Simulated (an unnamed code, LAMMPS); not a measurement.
# Amorphous ZrO2 at 5.36 g/cm^3 (84 atoms), relaxed: mesh and functional compared

Which bonds does the relaxation leave, and how do the Kohn-Sham gap, forces and pressure change with k-mesh and functional?

Calculated with the unnamed code: Kohn-Sham DFT, PBE, PAW (set soft_2), plane waves; cutoff 420 eV, Γ point, fermi-dirac smearing of 0.025 eV.

**The cell**

Density at the start: 5.36 g/cm³. The cell holds 84 atoms: 28 Zr and 56 O. Its edges and angles: a = 10.227 Å, b = 10.227 Å, c = 10.227 Å, α = 90.0°, β = 90.0°, γ = 90.0°. 84 atoms (28 Zr, 56 O) placed at random at 5.36 g/cm³, melted at 5000 K for 10 ps at fixed volume with the Morse and Coulomb pair potential with partial charges (Pedone, Malavasi, Menziani, Cormack and Segre, J. Phys. Chem. B 110, 11780 (2006)). Quenched from 5000 K to 300 K at 50 K/ps and fixed volume, held 5 ps, then minimised at fixed cell.

The atoms were relaxed with PBE. The walk converged after 10 steps, with a largest force component of 0.0222 eV/Å; it began at an r.m.s. force component of 0.48 eV/Å. The energy fell by 28.8 meV an atom.

The input of the reference single point:

```yaml
crystal:
  lattice:
    - [10.2271, 0.0, 0.0]
    - [0.0, 10.2271, 0.0]
    - [0.0, 0.0, 10.2271]
  atoms:
    - { symbol: Zr, position: [0.58535, 0.05492, 0.37264] }
    - { symbol: Zr, position: [0.47632, 0.85675, 0.05133] }
    - { symbol: Zr, position: [0.87381, 0.54765, 0.99921] }
    - { symbol: Zr, position: [0.42883, 0.35565, 0.35429] }
    [... 78 atom lines left out ...]
    - { symbol: O, position: [0.47766, 0.19658, 0.22852] }
    - { symbol: O, position: [0.39772, 0.04754, 0.03572] }
kpoints:
  mp_grid: { grid: [1, 1, 1] }
hamiltonian:
  xc: pbe
scf:
  occupations: { method: fermi_dirac, width: 0.025 }
output:
  forces: true
  stress: true
  populations: true
  dos:
    method: { smearing: { sigma: 0.08 } }
    de: 0.05
    projected: { site_lists: { O: [O], Zr: [Zr] } }
  eigenvalues: true
  write_density: true
  write_potential: true
  volumetric_format: npy
```

**Bonds after relaxation**

Bonds by pair of elements; cutoffs follow the first minimum of g(r), held within bounds set by covalent radii, and pairs that aren't listed don't count as bonded:

```
pair A-B  cutoff (Å)  bonds  mean length (Å)  spread (Å)  shortest (Å)  B about A  A about B
    O-Zr        2.82    180             2.16       0.134          1.94       3.21       6.43
```

How many atoms have how many bonded neighbours:

```
element  mean  2   3   4  5   6   7
      O  3.21  2  40  14  0   0   0
     Zr  6.43  0   0   0  1  14  13
```

**Levels of theory**

Single points at the relaxed geometry:

```
functional  k-mesh  Kohn-Sham gap (eV)  pressure (GPa)  r.m.s. force component (eV/Å)  SCF cycles     time
       PBE   1×1×1               3.427            1.60                          0.007           9     12 s
       PBE   2×2×2               3.400            1.59                          0.018           9  1.7 min
     HSE06   1×1×1               4.924           -3.88                          0.115          20  3.1 min
    r2SCAN   1×1×1               3.875           -1.68                          0.040          10     24 s
    PBEsol   1×1×1               3.370           -4.26                          0.053          10     11 s
```

The gap is that between the highest filled and lowest empty Kohn-Sham level on the run's k-points. Cutoffs: 420 eV for PBE, HSE06 and PBEsol; 500 eV for r2SCAN. Times come from shared hosts and are rough.

**Findings**

By these cutoffs 71 % of O atoms have 3 and 50 % of Zr atoms have 6 neighbours. The Kohn-Sham gap is 3.43 eV with PBE on the 1×1×1 mesh and 3.40 eV on 2×2×2. On the 1×1×1 mesh HSE06 changes the gap by +1.50 eV against PBE. Carrying that shift over to the 2×2×2 mesh gives 3.40 + 1.50 = 4.90 eV, an estimate that takes the shift to be alike at all k-points. On the reference's mesh the gap changes with r2SCAN by +0.45 eV and PBEsol by -0.06 eV. Against the reference the pressure changes with HSE06 by -5.5 GPa, r2SCAN by -3.3 GPa and PBEsol by -5.9 GPa; a negative change means a smaller volume than PBE would take. The denser mesh moves the energy by -1.3 meV/atom and the pressure by -0.01 GPa.

Limits: All single points share the geometry relaxed with PBE. The density was set when the cell was made, as one point of a scan, and needn't be that of the real material. One sample; tail or defect levels can set the gap of a disordered cell. The quench rate of 50 K/ps is many orders above laboratory rates, so the cell is likely richer in defects and strain than a real sample. The network of bonds at the start is that of the classical potential that made the cell, and needn't be the one that DFT or experiment would give. In some runs the program notes that it cut back its work space to fit the memory limit, the exchange threshold is loose for the stress and the SCF threshold is loose for the stress.

Wall times in the study that this comes from, which may hold more runs than are used here (ZrO2, 84 atoms), on shared hosts:

| program | run | level | k-mesh | cutoff | hardware | wall time |
| --- | --- | --- | --- | --- | --- | --- |
| unnamed code | SCF | PBE | 1×1×1 | 420 eV | 4 threads of AMD EPYC 9R14 (Zen 4) | 8 s |
| unnamed code | relaxation of atoms | PBE | 1×1×1 | 420 eV | 4 threads of AMD EPYC 9R14 (Zen 4) | 55 s |
| unnamed code | SCF and DOS | PBE | 1×1×1 | 420 eV | 4 threads of AMD EPYC 9R14 (Zen 4) | 12 s |
| unnamed code | SCF and DOS | PBE | 2×2×2 | 420 eV | 4 threads of AMD EPYC 9R14 (Zen 4) | 1.7 min |
| unnamed code | SCF and DOS | HSE06 | 1×1×1 | 420 eV | 4 threads of AMD EPYC 9R14 (Zen 4) | 3.1 min |
| unnamed code | SCF and DOS | r2SCAN | 1×1×1 | 500 eV | 4 threads of AMD EPYC 9R14 (Zen 4) | 24 s |
| unnamed code | SCF and DOS | PBEsol | 1×1×1 | 420 eV | 4 threads of AMD EPYC 9R14 (Zen 4) | 11 s |

[Logs are printed without paths, hosts, clocks, repeated set-up lines and the standing remarks that a program may print on its own settings, such as how far it seeks lower states.]

[Hosts, paths, dates, database ids (printed as entryN), source tags and the programs' standing remarks are cut or masked in the printed files.]
